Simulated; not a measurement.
## V_S in CdS (F-43m), charge −1

How does the lattice of CdS (F-43m) respond to V_S at charge −1, and which states lie at the filling edge? The model is a cell of 54 host atoms with 1 S taken out.

Method: plane-wave PAW DFT, r2SCAN; relaxation and single points of a defect supercell at fixed charge in a uniform background.

## (1) Set-up

The cell holds 53 atoms: 27 Cd and 26 S. Its edges and angles: a = 12.471 Å, b = 12.471 Å, c = 12.471 Å, α = 60.0°, β = 60.0°, γ = 60.0°. It derives from CdS (space group F-43m). Nearest the centre at fractional (0.250, 0.583, 0.583): Cd16 at 2.55 Å, Cd32 at 2.55 Å, Cd28 at 2.55 Å, Cd34 at 2.55 Å, S11 at 4.16 Å, S25 at 4.16 Å, S6 at 4.16 Å, S8 at 4.16 Å. The cell carries charge −1.

Coordinates:

```xyz
53
Lattice="0.0000 8.8180 8.8180 8.8180 0.0000 8.8180 8.8180 8.8180 0.0000" Properties=species:S:1:pos:R:3 pbc="T T T"
Cd    0.0000    0.0000    0.0000
S     4.4090    4.4090    4.4090
Cd    2.9393    2.9393    0.0000
S     7.3484    7.3484    4.4090
Cd    5.8787    5.8787    0.0000
S    10.2877   10.2877    4.4090
Cd    2.9393    0.0000    2.9393
S     7.3484    4.4090    7.3484
Cd    5.8787    2.9393    2.9393
Cd    8.8180    5.8787    2.9393
S    13.2270   10.2877    7.3484
Cd    5.8787    0.0000    5.8787
S    10.2877    4.4090   10.2877
Cd    8.8180    2.9393    5.8787
S    13.2270    7.3484   10.2877
Cd   11.7574    5.8787    5.8787
S    16.1664   10.2877   10.2877
Cd    0.0000    2.9393    2.9393
S     4.4090    7.3484    7.3484
Cd    2.9393    5.8787    2.9393
S     7.3484   10.2877    7.3484
Cd    5.8787    8.8180    2.9393
S    10.2877   13.2270    7.3484
Cd    2.9393    2.9393    5.8787
S     7.3484    7.3484   10.2877
Cd    5.8787    5.8787    5.8787
S    10.2877   10.2877   10.2877
Cd    8.8180    8.8180    5.8787
S    13.2270   13.2270   10.2877
Cd    5.8787    2.9393    8.8180
S    10.2877    7.3484   13.2270
Cd    8.8180    5.8787    8.8180
S    13.2270   10.2877   13.2270
Cd   11.7574    8.8180    8.8180
S    16.1664   13.2270   13.2270
Cd    0.0000    5.8787    5.8787
S     4.4090   10.2877   10.2877
Cd    2.9393    8.8180    5.8787
S     7.3484   13.2270   10.2877
Cd    5.8787   11.7574    5.8787
S    10.2877   16.1664   10.2877
Cd    2.9393    5.8787    8.8180
S     7.3484   10.2877   13.2270
Cd    5.8787    8.8180    8.8180
S    10.2877   13.2270   13.2270
Cd    8.8180   11.7574    8.8180
S    13.2270   16.1664   13.2270
Cd    5.8787    5.8787   11.7574
S    10.2877   10.2877   16.1664
Cd    8.8180    8.8180   11.7574
S    13.2270   13.2270   16.1664
Cd   11.7574   11.7574   11.7574
S    16.1664   16.1664   16.1664
```

Known beforehand: the electronic dielectric constant, 6.49, and the static one, 10.34, computed on the host (DFPT, PBEsol, on the r2SCAN cell), and a cell off the functional's own equilibrium shifts the ionic part.

The cell's shortest repeat is 12.5 Å.

The run is spin-polarised, with the moment locked to 1 μB.

## (2) Relaxing the atoms, r2SCAN

Each atom starts 0.05 Å or so off its site in a random direction: a symmetric start keeps its symmetry, and would miss off-centre moves and Jahn–Teller distortions. Forces are taken at one point at (¼, ¼, ¼). The cell holds 1 electron more than the neutral one, with a uniform background that keeps it neutral on the whole. The electron count is odd, so at least one spin is unpaired; this run locks the moment at 1 μB.

The input, qm1_M1.relax/input.yaml:

```yaml
crystal:
  lattice:
    - [0.0, 2.93934313, 2.93934313]
    - [2.93934313, 0.0, 2.93934313]
    - [2.93934313, 2.93934313, 0.0]
  atoms:
    - { symbol: Cd, position: [0.0, 0.0, 0.0] }
    - { symbol: S, position: [0.75, 0.75, 0.75] }
  supercell: [3, 3, 3]
  defects: [{ vacancy: 9 }]
total_charge: -1
basis:
  ecutwfc: 500
  xc_grid: 2
hamiltonian:
  xc: r2scan
  pseudopotentials: { kind: paw, paw: { folder: soft_1 } }
kpoints:
  mp_grid: { grid: [1, 1, 1], shift: [0.25, 0.25, 0.25] }
magnetization:
  spin_polarized: true
  initial_magnetization: 1
  spin_locking: { lock_magnetization: hard }
scf:
  occupations: { method: fixed }
  max_iter: 80
output:
  forces: true
  charged_corrections: { epsilon: 6.49, static_epsilon: 10.34 }
relax:
  f_tol: 0.02
  max_steps: 80
  random_displacement: { amplitude: 0.05, seed: 3627 }
checkpoint:
  write: "../qm1_M1.relax.run"
  compress: false
  write_wavefunctions: true
  write_every: 100000
```

The run is started by

```bash
$ dft run input.yaml --threads 6 --pin off --max-ram 37683MiB --backend cuda --events-out ev --progress --plain --runs-dir out
```

Numbers of over 12 decimals in the logs are rounded to 6 here.

The program printed:

```text
[... repeated set-up lines and file paths are left out, and long positions are rounded to six places ...]
Warning: This run holds its total moment fixed (magnetization.spin_locking.lock_magnetization: hard) and mixes its density by anderson or broyden (scf.mixing.algorithm, typed or taken by auto). [...]
Engine: dft, x86_64-unknown-linux-gnu
Pseudopotentials: kind: paw
Pseudopotential: Cd, paw, valence charge 20, recommended cutoff 500 eV (meta_gga), soft_1/Cd.paw
Pseudopotential: S, paw, valence charge 6, recommended cutoff 500 eV (meta_gga), soft_1/S.paw
Functional definition: r2SCAN
  parameter k0 = 0.174
  parameter k1 = 0.065
  parameter a1 = 4.9479
  exchange = r2scan_x(k0 = k0, k1 = k1, a1 = a1)
  correlation = r2scan_c
device memory: the entry about to start is reckoned to put 9.9 GiB on a device that reports 78.6 GiB free
GPU FFT provider: cuFFT
GPU libraries: cuBLAS 13.8.2, cuFFT 12.4.0, cuSOLVER 12.3.4
Crystal: 53 atoms, lattice volume = 1371.338 Å³
Basis set: ecut = 500 eV, 34717 PW (Γ), exchange–correlation on 192×192×192 points (8 copies of the dense FFT grid, shifted against one another)
Bands: 419, of which v1, the nominal top of the filled ones, is band 349 counted from 1 (348 counted from 0)
Symmetry: 1 space group operations
k-points: 1
Non-local potential: Cd, projectors of the file, l = 0: 3, l = 1: 2, l = 2: 2, l = 3: 1
Non-local potential: S, projectors of the file, l = 0: 2, l = 1: 2, l = 2: 1
PAW form: soft (Blöchl's): semilocal exchange-correlation on the pseudo side does not see the compensation charge
PAW frozen core: Cd, regenerated for the run's functional (the file was generated under x = pbe(κ = 0.804, μ = 0.219515), c = pbe(β = 0.066725))
PAW frozen core: S, regenerated for the run's functional (the file was generated under x = pbe(κ = 0.804, μ = 0.219515), c = pbe(β = 0.066725))
PAW one-centre angular grid: Cd, 590 points (default); XC on 160 Gauss nodes
PAW one-centre angular grid: S, 302 points (default); XC on 160 Gauss nodes
Initial density: superposition of atomic densities (chi_scale 0.1, normalization cell, long waves kept (reshape's long-wave potential 0.15 eV rms))
Starting moments: Σ|m| = 1 μB on 53 of 53 sites
Initial wavefunctions: pseudopotential atomic-orbital guess
GPU buffer pool allocated for 884736 grid points (all kernels)
GPU transforms: local potential: pruned to the plane-wave sphere, on 90×90×90; band sums: pruned to the plane-wave sphere, on 96×96×96
Functional: x = r2scan, c = r2scan; τ floored in thin density (d = 2e-4 eV/Å³)
iter 1 solved again at ethr=1.30e-3 eV; its pass at ethr=3.10e-3 eV (dr2=9.10e0 eV) is discarded
SCF iter   1: F=—  HF=-246822.689602 eV  |F-HF|=—  |Δ(HF+E_count)|=         —  Δρ=1.42e-2 (↑1.34e-2 ↓1.42e-2)  dr2=9.09e0  dr2_τ=1.28e-1  dr2_m=8.33e-3  M=1.000 μB ∫|m|=1.002 μB  β_m=1.20  ethr=1.30e-3  ⟨swp⟩=1.0  Hψ=3342  notcnv=0  defer=132
preconditioner: auto → Resta (q_TF=auto, 2.437 Å⁻¹)  ε∞=4.3  [insulator: Δε(μ)=0.547 eV  Ē_g=12.149 eV  n_scr=330 (ndim 8)  ℏωp=22.0 eV  f_vac=0.087  ε∞_Penn≈4.3]
spin=Collinear: Resta preconditioning applied to the charge; magnetization (m = ρ↑ − ρ↓) channel mixes plain (no charge-response kernel on spin).
SCF iter   2: F=—  HF=-246822.980240 eV  |F-HF|=—  |Δ(HF+E_count)|=   2.91e-1  Δρ=1.00e-2 (↑1.00e-2 ↓1.00e-2)  dr2=4.70e0  dr2_τ=6.68e-2  dr2_m=1.38e-4  M=1.000 μB ∫|m|=1.044 μB  β_m=1.20  ethr=1.30e-3  ⟨swp⟩=2.0  Hψ=714  notcnv=0  defer=136  κ⁻¹=1.0e0(r=1)
SCF iter   3: F=—  HF=-246823.415147 eV  |F-HF|=—  |Δ(HF+E_count)|=   4.35e-1  Δρ=3.74e-3 (↑3.74e-3 ↓3.67e-3)  dr2=6.20e-1  dr2_τ=4.77e-3  dr2_m=6.52e-4  M=1.000 μB ∫|m|=1.091 μB  β_m=1.20  ethr=6.75e-4  ⟨swp⟩=3.0  Hψ=1634  notcnv=0  defer=136  κ⁻¹=6.6e-2(r=2)
SCF iter   4: F=—  HF=-246823.536599 eV  |F-HF|=—  |Δ(HF+E_count)|=   1.21e-1  Δρ=1.89e-3 (↑1.83e-3 ↓1.89e-3)  dr2=1.61e-1  dr2_τ=1.13e-3  dr2_m=1.25e-4  M=1.000 μB ∫|m|=1.087 μB  β_m=1.20  ethr=8.89e-5  ⟨swp⟩=2.5  Hψ=1192  notcnv=0  defer=137  κ⁻¹=1.3e-2(r=3)
SCF iter   5: F=—  HF=-246823.555104 eV  |F-HF|=—  |Δ(HF+E_count)|=   1.85e-2  Δρ=6.78e-4 (↑6.02e-4 ↓6.78e-4)  dr2=2.43e-2  dr2_τ=1.25e-4  dr2_m=1.57e-4  M=1.000 μB ∫|m|=1.078 μB  β_m=1.20  ethr=2.31e-5  ⟨swp⟩=2.5  Hψ=1253  notcnv=0  defer=136  κ⁻¹=1.3e-3(r=4)
SCF iter   6: F=—  HF=-246823.546706 eV  |F-HF|=—  |Δ(HF+E_count)|=   8.40e-3  Δρ=3.92e-4 (↑3.92e-4 ↓3.58e-4)  dr2=7.17e-3  dr2_τ=4.86e-5  dr2_m=9.90e-5  M=1.000 μB ∫|m|=1.083 μB  β_m=1.20  ethr=3.48e-6  ⟨swp⟩=2.0  Hψ=868  notcnv=0  defer=137  κ⁻¹=9.1e-4(r=5)
SCF iter   7: F=—  HF=-246823.561952 eV  |F-HF|=—  |Δ(HF+E_count)|=   1.52e-2  Δρ=1.92e-4 (↑1.91e-4 ↓1.92e-4)  dr2=1.76e-3  dr2_τ=2.01e-5  dr2_m=3.19e-6  M=1.000 μB ∫|m|=1.082 μB  β_m=1.20  ethr=1.03e-6  ⟨swp⟩=2.0  Hψ=1256  notcnv=0  defer=137  κ⁻¹=6.1e-5(r=6)
SCF iter   8: F=—  HF=-246823.562646 eV  |F-HF|=—  |Δ(HF+E_count)|=   6.95e-4  Δρ=7.13e-5 (↑7.13e-5 ↓5.97e-5)  dr2=2.90e-4  dr2_τ=3.51e-6  dr2_m=2.89e-6  M=1.000 μB ∫|m|=1.078 μB  β_m=1.20  ethr=2.53e-7  ⟨swp⟩=2.0  Hψ=1060  notcnv=0  defer=136  κ⁻¹=2.3e-5(r=7)
SCF iter   9: F=—  HF=-246823.562665 eV  |F-HF|=—  |Δ(HF+E_count)|=   1.87e-5  Δρ=3.59e-5 (↑3.59e-5 ↓3.52e-5)  dr2=2.90e-5  dr2_τ=1.59e-6  dr2_m=4.32e-7  M=1.000 μB ∫|m|=1.080 μB  β_m=1.20  ethr=4.16e-8  ⟨swp⟩=2.0  Hψ=1194  notcnv=0  defer=137  κ⁻¹=4.9e-6(r=8)
SCF iter  10: F=—  HF=-246823.562682 eV  |F-HF|=—  |Δ(HF+E_count)|=   1.71e-5  Δρ=2.36e-5 (↑2.31e-5 ↓2.36e-5)  dr2=1.25e-5  dr2_τ=6.03e-7  dr2_m=2.07e-7  M=1.000 μB ∫|m|=1.080 μB  β_m=1.20  ethr=1.43e-9  ⟨swp⟩=4.0  Hψ=2027  notcnv=0  κ⁻¹=1.7e-6(r=8)
SCF iter  11: F=—  HF=-246823.562693 eV  |F-HF|=—  |Δ(HF+E_count)|=   1.11e-5  Δρ=7.46e-6 (↑7.46e-6 ↓7.14e-6)  dr2=1.85e-6  dr2_τ=2.74e-8  dr2_m=1.13e-7  M=1.000 μB ∫|m|=1.080 μB  β_m=1.20  ethr=1.43e-9  ⟨swp⟩=3.5  Hψ=2135  notcnv=0  κ⁻¹=4.1e-6(r=8)
SCF iter  12: F=-246823.562690 eV  HF=-246823.562690 eV  |F-HF|=3.35e-7  |Δ(HF+E_count)|=   3.43e-6  Δρ=3.53e-6 (↑3.31e-6 ↓3.53e-6)  dr2=6.98e-7  dr2_τ=4.69e-9  dr2_m=7.30e-9  M=1.000 μB ∫|m|=1.080 μB  ethr=2.66e-10  ⟨swp⟩=3.0  Hψ=1702  notcnv=0
SCF 1 converged in 12 iterations: F = -246823.562690 eV  dr2 = 6.98e-7
  greatest PAW one-centre occupation: 1.002 electrons in one spin orbital (limit 2), on the Cd atom at site 15 (counted from 0), in its partial waves of l = 0
relax step   1: F+E_penalty+E_count = -246823.56268959 eV  Δ(F+E_penalty+E_count) = +0.000e0 eV  max|allowed force component| = 6.362e-1 eV/Å  Δτ_max = 0.0000 Å  (12 SCF iters, dr2 threshold 1.00e-5 eV, accepted)
[... the SCF cycles and remarks between the steps are left out from here to the last step ...]
[...]
SCF iter   5: F=—  HF=-246824.585676 eV  |F-HF|=—  |Δ(HF+E_count)|=   1.82e-2  Δρ=1.28e-5 (↑1.20e-5 ↓1.28e-5)  dr2=1.08e-5  dr2_τ=8.90e-8  dr2_m=2.14e-7  M=1.000 μB ∫|m|=1.073 μB  β_m=1.20  ethr=6.75e-9  ⟨swp⟩=2.0  Hψ=1397  notcnv=0  defer=132  κ⁻¹=2.7e-4(r=4)
SCF iter   6: F=—  HF=-246824.585680 eV  |F-HF|=—  |Δ(HF+E_count)|=   3.19e-6  Δρ=5.52e-6 (↑5.24e-6 ↓5.52e-6)  dr2=3.63e-6  dr2_τ=1.23e-8  dr2_m=5.75e-9  M=1.000 μB ∫|m|=1.073 μB  β_m=1.20  ethr=1.55e-9  ⟨swp⟩=2.0  Hψ=1395  notcnv=0  defer=132  κ⁻¹=3.1e-5(r=5)
SCF iter   7: F=—  HF=-246824.585680 eV  |F-HF|=—  |Δ(HF+E_count)|=   2.47e-7  Δρ=3.25e-6 (↑3.25e-6 ↓3.19e-6)  dr2=4.09e-7  dr2_τ=5.49e-9  dr2_m=7.21e-9  M=1.000 μB ∫|m|=1.073 μB  β_m=1.20  ethr=5.21e-10  ⟨swp⟩=2.0  Hψ=1331  notcnv=0  defer=132  κ⁻¹=7.5e-6(r=6)
SCF iter   8: F=—  HF=-246824.585680 eV  |F-HF|=—  |Δ(HF+E_count)|=   1.78e-7  Δρ=2.42e-6 (↑2.42e-6 ↓2.34e-6)  dr2=1.69e-7  dr2_τ=2.37e-9  dr2_m=1.18e-9  M=1.000 μB ∫|m|=1.073 μB  β_m=1.20  ethr=1.43e-11  ⟨swp⟩=4.0  Hψ=2657  notcnv=0  κ⁻¹=1.3e-6(r=7)
SCF iter   9: F=—  HF=-246824.585680 eV  |F-HF|=—  |Δ(HF+E_count)|=   9.25e-8  Δρ=9.12e-7 (↑8.35e-7 ↓9.12e-7)  dr2=2.74e-8  dr2_τ=3.83e-10  dr2_m=7.42e-10  M=1.000 μB ∫|m|=1.073 μB  β_m=1.20  ethr=1.43e-11  ⟨swp⟩=4.0  Hψ=2456  notcnv=0  κ⁻¹=4.1e-7(r=8)
SCF iter  10: F=-246824.585680 eV  HF=-246824.585680 eV  |F-HF|=5.33e-9  |Δ(HF+E_count)|=   3.09e-9  Δρ=3.77e-7 (↑3.71e-7 ↓3.77e-7)  dr2=7.47e-9  dr2_τ=5.51e-11  dr2_m=2.52e-10  M=1.000 μB ∫|m|=1.073 μB  ethr=3.94e-12  ⟨swp⟩=3.0  Hψ=1873  notcnv=0
SCF 8 converged in 10 iterations: F = -246824.585680 eV  dr2 = 7.47e-9
relax step   8: F+E_penalty+E_count = -246824.58568002 eV  Δ(F+E_penalty+E_count) = -3.464e-4 eV  max|allowed force component| = 1.381e-2 eV/Å  Δτ_max = 0.0228 Å  (10 SCF iters, accepted)
NSCF: frozen V_eff on 1 k-points
the band table was solved once a step of the walk had ended and its energy, with any forces and stress, was formed, with the checks that follow a solve (4470 applications of the Hamiltonian). They found nothing against the state; [...]
iter 1 solved again at ethr=1.10e-12 eV; its pass at ethr=3.10e-3 eV (dr2=7.63e-9 eV) is discarded
SCF iter   1: F=—  HF=-246824.585680 eV  |F-HF|=—  |Δ(HF+E_count)|=         —  Δρ=3.78e-7 (↑3.73e-7 ↓3.78e-7)  dr2=7.53e-9  dr2_τ=5.52e-11  dr2_m=2.53e-10  M=1.000 μB ∫|m|=1.073 μB  β_m=1.20  ethr=1.10e-12  ⟨swp⟩=2.0  Hψ=3023  notcnv=0
SCF iter   2: F=-246824.585680 eV  HF=-246824.585680 eV  |F-HF|=1.11e-9  |Δ(HF+E_count)|=   4.28e-9  Δρ=2.66e-7 (↑2.66e-7 ↓2.66e-7)  dr2=4.66e-9  dr2_τ=2.75e-11  dr2_m=2.57e-11  M=1.000 μB ∫|m|=1.073 μB  ethr=1.08e-12  ⟨swp⟩=3.0  Hψ=1539  notcnv=0
SCF 9 converged in 2 iterations: F = -246824.585680 eV  dr2 = 4.66e-9
NSCF: frozen V_eff on 1 k-points
the band table was solved once a step of the walk had ended and its energy, with any forces and stress, was formed, with the checks that follow a solve (3334 applications of the Hamiltonian). They found nothing against the state; [...]
SCF converged after 2 iterations
Stability not checked: this state was not tested for a lower state beside it, because the mixer in use, unlike msr1, does not test its closes by its own steps (another_mixer; see scf.mixing.algorithm and scf.lower_state_search)
Magnetization: 1.0000 μB (349.0000 up, 348.0000 down)
Absolute magnetization: 1.0839 μB (∫|ρ↑−ρ↓|, with the PAW one-centre terms)
Spin contamination: 0.0012 ħ² per cell (⟨S²⟩ above its minimum at these occupations)
Per-site moments (μB) at R_I (Å): [(0.00402972, 1.047891), (0.00659506, 1.051858), (0.00258448, 1.050509), [... 50 left out ...]
Free energy (F): -246824.585680 eV
Harris-Foulkes:  -246824.585680 eV  (|F-HF|=1.11e-9)
Internal energy: -246824.585680 eV  (E = F + TS)
E sigma→0 (E₀):  -246824.585680 eV
Fermi energy:    8.201790 (↑ 8.201790, ↓ 6.113127) eV
--- Per-component energies (eV) ---
  E_band       = -14692.440117
  E_kinetic    = 14631.599992
  E_local      = -110298.358558  (includes V_loc(G=0)·N_el)
  E_nonlocal   = 4175.655659
  E_hartree    = 50181.104713
  E_xc         = -6192.394567
  E_vxc        = -8160.935245  (∫ρ·V_xc dr)
  E_paw        = -127337.037841  (= ΣΔE_a)
  E_vpaw       = -15914.016531  (= ΣTr[D̂ρ^β])
  E_aug_tail   = 0.000370  (compensation charges beyond the density's cutoff)
  E_vtau       = 511.404112  (kinetic-family band-sum trace: ∫τ·v_τ [+ j·A + Jᵃ·Aᵃ] dr)
  E_ewald      = -71967.052866
  E_core_change = -18.102583  (= ΣΔE_core)
  E_smearing   = -0.000000  (= −TS)
  E_closure    = -0.000000  (closes the sum)
  E_deformation_potential = -12.314584  (in the stress; not in F)
  Σ components = -246824.585680   (vs F -246824.585680, Δ=0.00e0)
--- Forces (eV/Å), atoms counted from 1 ---
  atom   1  Cd     0.00138811    -0.00306869    -0.00107529
  atom   2  S      0.00234139    -0.00233541     0.00153241
  [... 3 atoms left out ...]
  atom   6  S      0.00520759    -0.00189500     0.00063439
  [... 4 atoms left out ...]
  atom  11  S     -0.00509435    -0.00359599    -0.00147967
  [... 3 atoms left out ...]
  atom  15  S     -0.00277470     0.00060170    -0.00312954
  atom  16  Cd     0.00126562    -0.00154032    -0.00124297
  [... 11 atoms left out ...]
  atom  28  Cd    -0.00142975    -0.00068009    -0.00058865
  [... 3 atoms left out ...]
  atom  32  Cd    -0.00340615    -0.00228022     0.00377088
  [... 1 atom left out ...]
  atom  34  Cd     0.00283772     0.00534348     0.00316632
  [... 10 atoms left out ...]
  atom  45  S     -0.00132867     0.00181394     0.00385405
  [... 1 atom left out ...]
  atom  47  S     -0.00533576     0.00705148    -0.00029315
  [... 3 atoms left out ...]
  atom  51  S      0.00019031    -0.00430812     0.00394491
  [... 2 atoms left out ...]
  max |Σ_I F_I| component: 2.88e-3 eV/Å
--- Charged-cell corrections in eV (Makov–Payne, q = -1.000 e, ε = 10.340) ---
  F (periodic)     = -246824.585680  (uncorrected; the corrections below are reported, never added to it)
  E_corr1          = +0.181020  (monopole, q²α_M/2εL)
  F Makov-Payne    = -246824.404660  (F + E_corr1; no measured alignment; for a localised charge, not one spread in a band: unchecked)
  no potential alignment in this run, which stands beside a crystal: run the host's input off dft write-host-input, and read the two finished runs by dft place-levels (neither reads a slab, a wire or a sheet, whose cell leaves a vacuum)
--- Band table (eV) ---
  k-point 0 ↑: bands = ["-98.1784", "-98.1777", "-98.1770", "-98.0347", [... 411 left out ...] "13.8340", "13.8362", "13.8739", "13.8746"]
  k-point 0 ↓: bands = ["-98.1757", "-98.1750", "-98.1743", "-98.0312", [... 411 left out ...] "13.8559", "13.8582", "13.8940", "13.8948"]
--- Relaxed structure (8 steps of the walk, 8 accepted, 0 SCFs on fresh bases) ---
  F+E_penalty+E_count = -246824.58568002 eV   max|allowed force component| = 1.381e-2 eV/Å
  atoms:
    - { symbol: Cd, position: [-0.000541, -0.000140, -0.000501] }
    - { symbol: S, position: [0.249687, 0.249413, 0.248942] }
    [... 3 atoms left out ...]
    - { symbol: S, position: [0.252173, 0.256369, 0.904847] }
    [... 4 atoms left out ...]
    - { symbol: S, position: [0.251438, 0.585150, 0.912741] }
    [... 3 atoms left out ...]
    - { symbol: S, position: [0.251349, 0.913291, 0.584672] }
    - { symbol: Cd, position: [0.048142, 0.648302, 0.648125] }
    [... 11 atoms left out ...]
    - { symbol: Cd, position: [0.314795, 0.381238, 0.648337] }
    [... 3 atoms left out ...]
    - { symbol: Cd, position: [0.314873, 0.648586, 0.381163] }
    [... 1 atom left out ...]
    - { symbol: Cd, position: [0.325772, 0.659734, 0.659101] }
    [... 10 atoms left out ...]
    - { symbol: S, position: [0.922803, 0.584777, 0.584444] }
    [... 1 atom left out ...]
    - { symbol: S, position: [0.922802, 0.585911, 0.904735] }
    [... 3 atoms left out ...]
    - { symbol: S, position: [0.922895, 0.904945, 0.585599] }
    [... 2 atoms left out ...]
```

The job ended after 21 s (1 × NVIDIA H100 80GB HBM3 with 6 threads of AMD EPYC 7R13 (Zen 3), shared host; peak memory 3.4 GiB).

The steps of the relaxation:

| step | energy less that of the first step (eV) | largest force component (eV/Å) |
| --- | --- | --- |
| 1 | 0.0000 | 0.6362 |
| 2 | -0.7760 | 0.3232 |
| 3 | -0.9929 | 0.1093 |
| 4 | -1.0129 | 0.0519 |
| 5 | -1.0181 | 0.0328 |
| 6 | -1.0197 | 0.0277 |
| 7 | -1.0226 | 0.0158 |
| 8 | -1.0230 | 0.0138 |

The atoms that moved most (Å, from the sites as typed, ahead of the random displacement, the mean shift of all atoms taken out):

| atom | dx | dy | dz | length |
| --- | --- | --- | --- | --- |
| Cd16 | -0.325 | 0.265 | 0.263 | 0.495 |
| Cd32 | 0.263 | 0.262 | -0.322 | 0.491 |
| Cd28 | 0.261 | -0.322 | 0.259 | 0.489 |
| Cd34 | -0.127 | -0.130 | -0.128 | 0.222 |
| S51 | -0.083 | 0.078 | -0.048 | 0.124 |
| S21 | 0.078 | -0.082 | -0.047 | 0.123 |
| S47 | -0.082 | -0.048 | 0.077 | 0.122 |
| S6 | -0.048 | -0.082 | 0.076 | 0.121 |

The largest force component ends at 0.0138 eV/Å, within the tolerance of 0.02 eV/Å. The energy fell by 1.02 eV, counted from the randomly displaced start.

The atoms nearest to the centre after the run:

| atom | distance (Å) |
| --- | --- |
| Cd16 | 2.056 |
| Cd28 | 2.058 |
| Cd32 | 2.059 |
| Cd34 | 2.321 |
| S21 | 4.042 |
| S6 | 4.044 |
| S47 | 4.045 |
| S25 | 4.045 |
| S51 | 4.045 |
| S13 | 4.047 |
| S4 | 4.064 |
| S45 | 4.064 |
| S8 | 4.065 |

(Continued in part 2 of 2.)

[Logs are printed without paths, hosts, clocks, repeated set-up lines and the standing remarks that a program may print on its own settings, such as how far it seeks lower states.]

[Hosts, paths, dates, database ids (printed as entryN), source tags and the programs' standing remarks are cut or masked in the printed files.]

[A defect's name tells the site on which it was built; relaxed atoms can leave that site.]

[For some hosts the program warned that the k-mesh of the response run may be too coarse for force constants and the static dielectric constant; such warnings are not shown here.]
